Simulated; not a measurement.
## Optical spectrum of SnSe2, level by level

Aim: to see which settings the spectrum of SnSe2 depends on, and what each costs.

Calculated with an electronic-structure code; DFT, PBE, plane-wave PAW, default files, scalar-relativistic, independent-particle optical response without local fields.

## Step 1: The structure

The structure is trigonal, space group P-3m1 (No. 164). The conventional cell has a = 3.811 Å, b = 3.811 Å, c = 6.136 Å, α = 90.00°, β = 90.00°, γ = 120.00°. Nearest to Sn lie 6 Se at 2.68 Å. Se has 3 Sn at 2.68 Å nearest. Farther neighbours and most contacts between anions are not listed.

## Step 2: Spectrum

With the density converged, the vertical transitions are summed over the zone.

input.yaml reads:

```yaml
crystal:
  lattice:
    - [3.811, 0.0, 0.0]
    - [-1.9055, 3.3004228138, 0.0]
    - [0.0, 0.0, 6.136]
  atoms:
    - { symbol: Sn, position: [0.0, 0.0, 0.0] }
    - { symbol: Se, position: [0.6666666667, 0.3333333333, 0.751] }
    - { symbol: Se, position: [0.3333333333, 0.6666666667, 0.249] }
kpoints:
  mp_grid: { grid: [7, 7, 4] }
scf:
  occupations: { method: fixed }
hamiltonian:
  xc: pbe
  pseudopotentials: { kind: paw }
output:
  optics:
    e_range: [0, 20]
    de: 0.05
    sigma: 0.1
    nscf_kmesh: { grid: [9, 9, 5] }
    bands: { spectra_wanted_up_to: 20 }
```

Run with:

```console
dft run input.yaml --threads 4 --pin off --max-ram 8192MiB --backend cpu --events-out ev --progress --plain --runs-dir out
```

Numbers of over 12 decimals in the logs are rounded to 6 here.

Log:

```text
[...]
Crystal: 3 atoms, lattice volume = 77.178 Å³
Basis set: ecut = 420 eV, 1485 PW (Γ)
Bands: 28, of which v1, the nominal top of the filled ones, is band 23 counted from 1 (22 counted from 0)
[...]
Space group: P-3m1 (ITA 164), of the structure as read, at distance tolerance 4.3e-5 Å
k-points: 28 of 196
[...]
preconditioner: auto → Resta (q_TF=auto, 2.503 Å⁻¹)  ε∞=2.8  [insulator: Δε(μ)=0.833 eV  Ē_g=16.243 eV  n_scr=22 (ndim 8)  ℏωp=21.6 eV  f_vac=0.080  ε∞_Penn≈2.8]
[...]
SCF 1 converged in 9 iterations: F = -16963.270390 eV  dr2 = 1.03e-12
[...]
SCF converged after 9 iterations
Free energy (F): -16963.270390 eV
[...]
Fermi energy:    8.106149 eV
[...]
(head of the table of spectra)
# eps_inf(xx yy zz) = 11.698458 11.698458 11.125675
# eps_inf_bands = all
# eps_inf_summed_bands(xx yy zz) = 11.644796 11.644796 11.071639
# eps_inf_completed(xx yy zz) = 11.698458 11.698458 11.125675
# k_sum = mesh_cells
# eps2_relative_error = 0.0007
# eps_inf_relative_error = 0.0037
# f_sum_n_eff(xx yy zz) = 22.382211 22.382211 22.361298 of n_electrons = 46.000000
# f_sum_n_eff_momentum_only(xx yy zz) = 17.388736 17.388736 17.265881
# n_bands = 61
# n_bands_set_by = photon_energy
# valid_up_to_ev = 29.336764
# evaluated_top_ev = 80.500000
# all_electron_strengths = true
# band_completion = completed
# lanczos_steps = 7
# wanted_up_to_ev = 20.000000
# change_inside_cells = 0.0008 (estimated)
```

It took 81 s on 4 threads of Arm Neoverse V2, shared host; peak memory 1.1 GiB; 5.3 min of CPU time.

Numbers from this step:

- electronic dielectric constant ε∞, mean over x, y and z (by symmetry where fewer were run): 11.51
- absorption onset, first axis (α over 10⁴ cm⁻¹, or the direct gap if that lies higher): 1.275 eV
- main peak of Im epsilon, first axis: 3.867 eV
- centre of weight of the strongest loss peak in the window: 17.44 eV
- photocurrent from vertical transitions in a film 500 nm thick on a perfect mirror (two passes), AM1.5G, no front reflection, all carriers collected: 37.62 mA/cm²
- least direct gap on the mesh: 1.104 eV
- bands summed: 61
- spectra valid up to: 29.34 eV
- program's estimate of the k-sum error in Im epsilon: 0.07 %
- electrons in the f-sum: 22.38

The Im ε has structure finer than the step of the table below, so its rows give means over 0.5 eV, whole bins alone (the curve runs from 0 to 20 eV). Peaks (eV: height): E ∥ x or y 3.85: 19.1, 5.00: 17.4, 8.45: 5.70; E ∥ z 1.80: 10.2, 5.10: 17.9, 5.75: 18.1, 8.45: 6.05.

Im ε against photon energy; means over each step:

```csv
photon energy (eV),E ∥ x or y,E ∥ z
0.5,0,0
1.0,0.0342,0.212
1.5,2.27,5.93
2.0,5.24,9.75
2.5,6.88,6.63
3.0,7.09,3.95
3.5,16.4,3.41
4.0,17.6,5.15
4.5,15.5,9.27
5.0,16.1,16.3
5.5,11.0,15.7
6.0,8.60,13.7
6.5,5.58,8.36
7.0,4.14,4.80
7.5,2.69,3.32
8.0,3.46,4.04
8.5,5.04,5.60
9.0,3.48,4.61
9.5,2.73,3.58
10.0,2.10,2.75
10.5,1.75,1.76
11.0,1.55,1.46
11.5,1.28,1.36
12.0,1.04,1.24
12.5,0.973,0.970
13.0,0.932,0.767
13.5,0.906,0.713
14.0,0.813,0.611
14.5,0.612,0.508
15.0,0.471,0.413
15.5,0.414,0.372
16.0,0.382,0.395
16.5,0.309,0.346
17.0,0.296,0.320
17.5,0.294,0.309
18.0,0.265,0.281
18.5,0.246,0.242
19.0,0.209,0.214
19.5,0.183,0.190
```

## Step 3: Functional r2SCAN

r2SCAN is a meta-GGA; through the kinetic-energy density it tends to open gaps somewhat over a GGA.

This step: DFT, r2SCAN, plane-wave PAW, default files, scalar-relativistic, independent-particle optical response without local fields.

input.yaml, as its differences from that of step 2:

```diff
@@ -14,3 +14,3 @@
 hamiltonian:
-  xc: pbe
+  xc: r2scan
   pseudopotentials: { kind: paw }
```

Log:

```text
[...]
Crystal: 3 atoms, lattice volume = 77.178 Å³
Basis set: ecut = 500 eV, 1949 PW (Γ), exchange–correlation on 120×120×180 points (64 copies of the dense FFT grid, shifted against one another)
Bands: 28, of which v1, the nominal top of the filled ones, is band 23 counted from 1 (22 counted from 0)
[...]
k-points: 28 of 196
[...]
SCF 1 converged in 10 iterations: F = -16996.118582 eV  dr2 = 3.90e-13
[...]
SCF converged after 10 iterations
Free energy (F): -16996.118582 eV
[...]
Fermi energy:    7.822224 eV
[...]
(head of the table of spectra)
# eps_inf(xx yy zz) = 9.842027 9.842027 9.215253
# eps_inf_bands = all
# eps_inf_summed_bands(xx yy zz) = 9.790836 9.790836 9.163716
# eps_inf_completed(xx yy zz) = 9.842027 9.842027 9.215253
# k_sum = mesh_cells
# eps2_relative_error = 0.0007
# eps_inf_relative_error = 0.0037
# f_sum_n_eff(xx yy zz) = 23.514786 23.514786 23.491000 of n_electrons = 46.000000
# f_sum_n_eff_momentum_only(xx yy zz) = 16.538402 16.538402 16.418038
# n_bands = 61
# n_bands_set_by = photon_energy
# valid_up_to_ev = 30.823879
# evaluated_top_ev = 82.900000
# all_electron_strengths = true
# band_completion = completed
# lanczos_steps = 7
# wanted_up_to_ev = 20.000000
# change_inside_cells = 0.0007 (estimated)
```

Elapsed: 1.7 min, on 4 threads; peak memory 1.4 GiB; 6.7 min of CPU time.

This step gave:

| Item | Value |
| --- | --- |
| electronic dielectric constant ε∞, mean over x, y and z (by symmetry where fewer were run) | 9.633 |
| absorption onset, first axis (α over 10⁴ cm⁻¹, or the direct gap if that lies higher) | 1.587 eV |
| main peak of Im epsilon, first axis | 4.247 eV |
| photocurrent from vertical transitions in a film 500 nm thick on a perfect mirror (two passes), AM1.5G, no front reflection, all carriers collected | 26.06 mA/cm² |
| least direct gap on the mesh | 1.537 eV |
| spectra valid up to | 30.82 eV |
| electrons in the f-sum | 23.51 |

The Im ε, E ∥ x or y has structure finer than the step of the table below, so its rows give means over 0.5 eV, whole bins alone (the curve runs from 0 to 20 eV). Peaks (eV: height): base run 3.85: 19.1, 5.00: 17.4, 8.45: 5.70; functional r2SCAN 4.25: 16.8, 5.50: 16.5, 9.05: 5.24.

The runs together, line E ∥ x or y. Im ε, E ∥ x or y against photon energy; means over each step:

```csv
photon energy (eV),base run,functional r2SCAN
0.5,0,0
1.0,0.0342,0
1.5,2.27,0.360
2.0,5.24,2.36
2.5,6.88,4.92
3.0,7.09,5.27
3.5,16.4,8.01
4.0,17.6,15.0
4.5,15.5,13.9
5.0,16.1,14.6
5.5,11.0,15.2
6.0,8.60,10.5
6.5,5.58,8.10
7.0,4.14,5.28
7.5,2.69,4.07
8.0,3.46,2.63
8.5,5.04,3.16
9.0,3.48,4.69
9.5,2.73,3.49
10.0,2.10,2.79
10.5,1.75,2.14
11.0,1.55,1.74
11.5,1.28,1.59
12.0,1.04,1.35
12.5,0.973,1.11
13.0,0.932,0.971
13.5,0.906,0.925
14.0,0.813,0.935
14.5,0.612,0.849
15.0,0.471,0.702
15.5,0.414,0.534
16.0,0.382,0.453
16.5,0.309,0.395
17.0,0.296,0.365
17.5,0.294,0.306
18.0,0.265,0.294
18.5,0.246,0.288
19.0,0.209,0.257
19.5,0.183,0.244
```

ε∞ goes from 11.5 to 9.63, the least direct gap goes from 1.10 to 1.54 eV, the onset goes from 1.27 to 1.59 eV and the main peak goes from 3.87 to 4.25 eV, at 1.3 times the base run's time.

## Step 4: Functional LDA

Another local or semilocal functional on the same cell shows how much of the result is the choice of functional.

This step: DFT, LDA, plane-wave PAW, default files, scalar-relativistic, independent-particle optical response without local fields.

input.yaml, as its differences from that of step 3:

```diff
@@ -14,3 +14,3 @@
 hamiltonian:
-  xc: r2scan
+  xc: lda
   pseudopotentials: { kind: paw }
```

Log:

```text
[...]
Crystal: 3 atoms, lattice volume = 77.178 Å³
Basis set: ecut = 420 eV, 1485 PW (Γ)
Bands: 28, of which v1, the nominal top of the filled ones, is band 23 counted from 1 (22 counted from 0)
[...]
k-points: 28 of 196
[...]
SCF 1 converged in 10 iterations: F = -16646.989254 eV  dr2 = 1.41e-12
[...]
SCF converged after 10 iterations
Free energy (F): -16646.989254 eV
[...]
Fermi energy:    7.812481 eV
[...]
(head of the table of spectra)
# eps_inf(xx yy zz) = 12.767529 12.767529 12.425467
# eps_inf_bands = all
# eps_inf_summed_bands(xx yy zz) = 12.713713 12.713713 12.371274
# eps_inf_completed(xx yy zz) = 12.767529 12.767529 12.425467
# k_sum = mesh_cells
# eps2_relative_error = 0.0007
# eps_inf_relative_error = 0.0037
# f_sum_n_eff(xx yy zz) = 22.430943 22.430943 22.408803 of n_electrons = 46.000000
# f_sum_n_eff_momentum_only(xx yy zz) = 17.410974 17.410974 17.289388
# n_bands = 61
# n_bands_set_by = photon_energy
# valid_up_to_ev = 29.179981
# evaluated_top_ev = 80.550000
# all_electron_strengths = true
# band_completion = completed
# lanczos_steps = 7
# wanted_up_to_ev = 20.000000
# change_inside_cells = 0.0008 (estimated)
```

The job ended after 84 s (4 threads; peak memory 1.1 GiB).

Numbers from this step:

- electronic dielectric constant ε∞, mean over x, y and z (by symmetry where fewer were run): 12.65
- absorption onset, first axis (α over 10⁴ cm⁻¹, or the direct gap if that lies higher): 1.130 eV
- main peak of Im epsilon, first axis: 3.779 eV
- centre of weight of the strongest loss peak in the window: 17.36 eV
- photocurrent from vertical transitions in a film 500 nm thick on a perfect mirror (two passes), AM1.5G, no front reflection, all carriers collected: 43.65 mA/cm²
- least direct gap on the mesh: 0.8788 eV
- spectra valid up to: 29.18 eV
- electrons in the f-sum: 22.43

The Im ε, E ∥ x or y has structure finer than the step of the table below, so its rows give means over 1 eV, whole bins alone (the curve runs from 0 to 20 eV). Peaks (eV: height): base run 3.9: 19.1, 5.0: 17.4, 8.4: 5.70; functional LDA 2.3: 8.19, 3.8: 19.6, 4.8: 17.6, 8.4: 5.54.

The runs together, line E ∥ x or y. Im ε, E ∥ x or y against photon energy; means over each step:

```csv
photon energy (eV),base run,functional LDA
1,0.390,0.972
2,5.14,6.53
3,9.32,11.2
4,16.8,17.5
5,14.7,14.2
6,8.34,7.75
7,4.16,3.77
8,3.69,3.81
9,3.68,3.43
10,2.13,2.13
11,1.54,1.50
12,1.07,1.04
13,0.941,0.925
14,0.791,0.773
15,0.485,0.471
16,0.368,0.360
17,0.298,0.296
18,0.268,0.264
19,0.210,0.205
```

ε∞ goes from 11.5 to 12.7, the least direct gap goes from 1.10 to 0.879 eV, the onset goes from 1.27 to 1.13 eV and the main peak goes from 3.87 to 3.78 eV, at about the same cost.

## Step 5: Functional PBEsol

The cell stays as it is, so only the potential changes with the functional.

This step: DFT, PBEsol, plane-wave PAW, default files, scalar-relativistic, independent-particle optical response without local fields.

input.yaml, as its differences from that of step 4:

```diff
@@ -14,3 +14,3 @@
 hamiltonian:
-  xc: lda
+  xc: pbesol
   pseudopotentials: { kind: paw }
```

Log:

```text
[...]
Crystal: 3 atoms, lattice volume = 77.178 Å³
Basis set: ecut = 420 eV, 1485 PW (Γ)
Bands: 28, of which v1, the nominal top of the filled ones, is band 23 counted from 1 (22 counted from 0)
[...]
k-points: 28 of 196
[...]
SCF 1 converged in 10 iterations: F = -16799.180086 eV  dr2 = 6.28e-13
[...]
SCF converged after 10 iterations
Free energy (F): -16799.180086 eV
[...]
Fermi energy:    7.990039 eV
[...]
(head of the table of spectra)
# eps_inf(xx yy zz) = 12.241035 12.241035 11.718214
# eps_inf_bands = all
# eps_inf_summed_bands(xx yy zz) = 12.187132 12.187132 11.663942
# eps_inf_completed(xx yy zz) = 12.241035 12.241035 11.718214
# k_sum = mesh_cells
# eps2_relative_error = 0.0007
# eps_inf_relative_error = 0.0037
# f_sum_n_eff(xx yy zz) = 22.373130 22.373130 22.352379 of n_electrons = 46.000000
# f_sum_n_eff_momentum_only(xx yy zz) = 17.397535 17.397535 17.275380
# n_bands = 61
# n_bands_set_by = photon_energy
# valid_up_to_ev = 29.219886
# evaluated_top_ev = 80.500000
# all_electron_strengths = true
# band_completion = completed
# lanczos_steps = 7
# wanted_up_to_ev = 20.000000
# change_inside_cells = 0.0008 (estimated)
```

The job ended after 84 s (4 threads; peak memory 1.1 GiB).

This step gave:

| Item | Value |
| --- | --- |
| electronic dielectric constant ε∞, mean over x, y and z (by symmetry where fewer were run) | 12.07 |
| absorption onset, first axis (α over 10⁴ cm⁻¹, or the direct gap if that lies higher) | 1.205 eV |
| main peak of Im epsilon, first axis | 3.830 eV |
| centre of weight of the strongest loss peak in the window | 17.38 eV |
| photocurrent from vertical transitions in a film 500 nm thick on a perfect mirror (two passes), AM1.5G, no front reflection, all carriers collected | 40.61 mA/cm² |
| least direct gap on the mesh | 1.006 eV |
| spectra valid up to | 29.22 eV |
| electrons in the f-sum | 22.37 |

The Im ε, E ∥ x or y has structure finer than the step of the table below, so its rows give means over 0.5 eV, whole bins alone (the curve runs from 0 to 20 eV). Peaks (eV: height): base run 3.85: 19.1, 5.00: 17.4, 8.45: 5.70; functional PBEsol 3.85: 19.4, 4.90: 17.5, 8.40: 5.60.

The runs together, line E ∥ x or y. Table of Im ε, E ∥ x or y by photon energy; means over each step:

```csv
photon energy (eV),base run,functional PBEsol
0.5,0,0
1.0,0.0342,0.145
1.5,2.27,3.00
2.0,5.24,5.88
2.5,6.88,7.16
3.0,7.09,8.40
3.5,16.4,17.4
4.0,17.6,18.5
4.5,15.5,15.7
5.0,16.1,15.5
5.5,11.0,10.8
6.0,8.60,7.97
6.5,5.58,5.57
7.0,4.14,3.91
7.5,2.69,2.72
8.0,3.46,3.84
8.5,5.04,4.86
9.0,3.48,3.31
9.5,2.73,2.65
10.0,2.10,2.05
10.5,1.75,1.71
11.0,1.55,1.51
11.5,1.28,1.22
12.0,1.04,1.00
12.5,0.973,0.951
13.0,0.932,0.912
13.5,0.906,0.878
14.0,0.813,0.789
14.5,0.612,0.583
15.0,0.471,0.459
15.5,0.414,0.401
16.0,0.382,0.373
16.5,0.309,0.301
17.0,0.296,0.292
17.5,0.294,0.289
18.0,0.265,0.258
18.5,0.246,0.240
19.0,0.209,0.202
19.5,0.183,0.180
```

ε∞ goes from 11.5 to 12.1, the least direct gap goes from 1.10 to 1.01 eV, the onset goes from 1.27 to 1.21 eV and the main peak goes from 3.87 to 3.83 eV, at about the same cost.

## Step 6: Spin-orbit coupling

Spin-orbit coupling splits p, d and f bands, most on heavy atoms, and doubles the states to solve for.

This step: DFT, PBE, plane-wave PAW, default files, with spin-orbit coupling, independent-particle optical response without local fields.

input.yaml, as its differences from that of step 5:

```diff
@@ -14,4 +14,7 @@
 hamiltonian:
-  xc: pbesol
-  pseudopotentials: { kind: paw }
+  xc: pbe
+  pseudopotentials: { kind: paw_fr }
+magnetization:
+  noncollinear: true
+  spin_orbit: true
 output:
```

Log:

```text
[...]
Crystal: 3 atoms, lattice volume = 77.178 Å³
Basis set: ecut = 420 eV, 1485 PW (Γ)
Bands: 56, of which v1, the nominal top of the filled ones, is band 46 counted from 1 (45 counted from 0)
[...]
k-points: 28 of 196
[...]
SCF 1 converged in 12 iterations: F = -16965.744073 eV  dr2 = 5.93e-13
[...]
SCF converged after 12 iterations
Magnetization: |M| = 0.0000 μB,  M = (+0.0000, +0.0000, +0.0000) μB
[...]
Free energy (F): -16965.744073 eV
[...]
Fermi energy:    8.173518 eV
[...]
(head of the table of spectra)
# eps_inf(xx yy zz) = 11.793212 11.793212 11.168847
# eps_inf_bands = all
# eps_inf_summed_bands(xx yy zz) = 11.738647 11.738647 11.113896
# eps_inf_completed(xx yy zz) = 11.793212 11.793212 11.168847
# k_sum = mesh_cells
# eps2_relative_error = 0.0006
# eps_inf_relative_error = 0.0037
# f_sum_n_eff(xx yy zz) = 22.267504 22.267504 22.240935 of n_electrons = 46.000000
# f_sum_n_eff_momentum_only(xx yy zz) = 17.362011 17.362011 17.239232
# n_bands = 121
# n_bands_set_by = photon_energy
# valid_up_to_ev = 29.322370
# evaluated_top_ev = 81.000000
# all_electron_strengths = true
# band_completion = completed
# lanczos_steps = 7
# wanted_up_to_ev = 20.000000
# change_inside_cells = 0.0008 (estimated)
```

Elapsed: 16 min, on 4 threads; peak memory 3.1 GiB; 59 min of CPU time.

Numbers from this step:

| Item | Value |
| --- | --- |
| electronic dielectric constant ε∞, mean over x, y and z (by symmetry where fewer were run) | 11.59 |
| absorption onset, first axis (α over 10⁴ cm⁻¹, or the direct gap if that lies higher) | 1.249 eV |
| main peak of Im epsilon, first axis | 3.845 eV |
| centre of weight of the strongest loss peak in the window | 17.44 eV |
| photocurrent from vertical transitions in a film 500 nm thick on a perfect mirror (two passes), AM1.5G, no front reflection, all carriers collected | 38.98 mA/cm² |
| least direct gap on the mesh | 1.059 eV |
| bands summed | 121 |
| spectra valid up to | 29.32 eV |
| program's estimate of the k-sum error in Im epsilon | 0.06 % |
| electrons in the f-sum | 22.27 |

[end of part 1 of 2]

[Logs are printed without paths, hosts, clocks, repeated set-up lines and the standing remarks that a program may print on its own settings, such as how far it seeks lower states.]

[Hosts, paths, dates, database ids (printed as entryN), source tags and the programs' standing remarks are cut or masked in the printed files.]
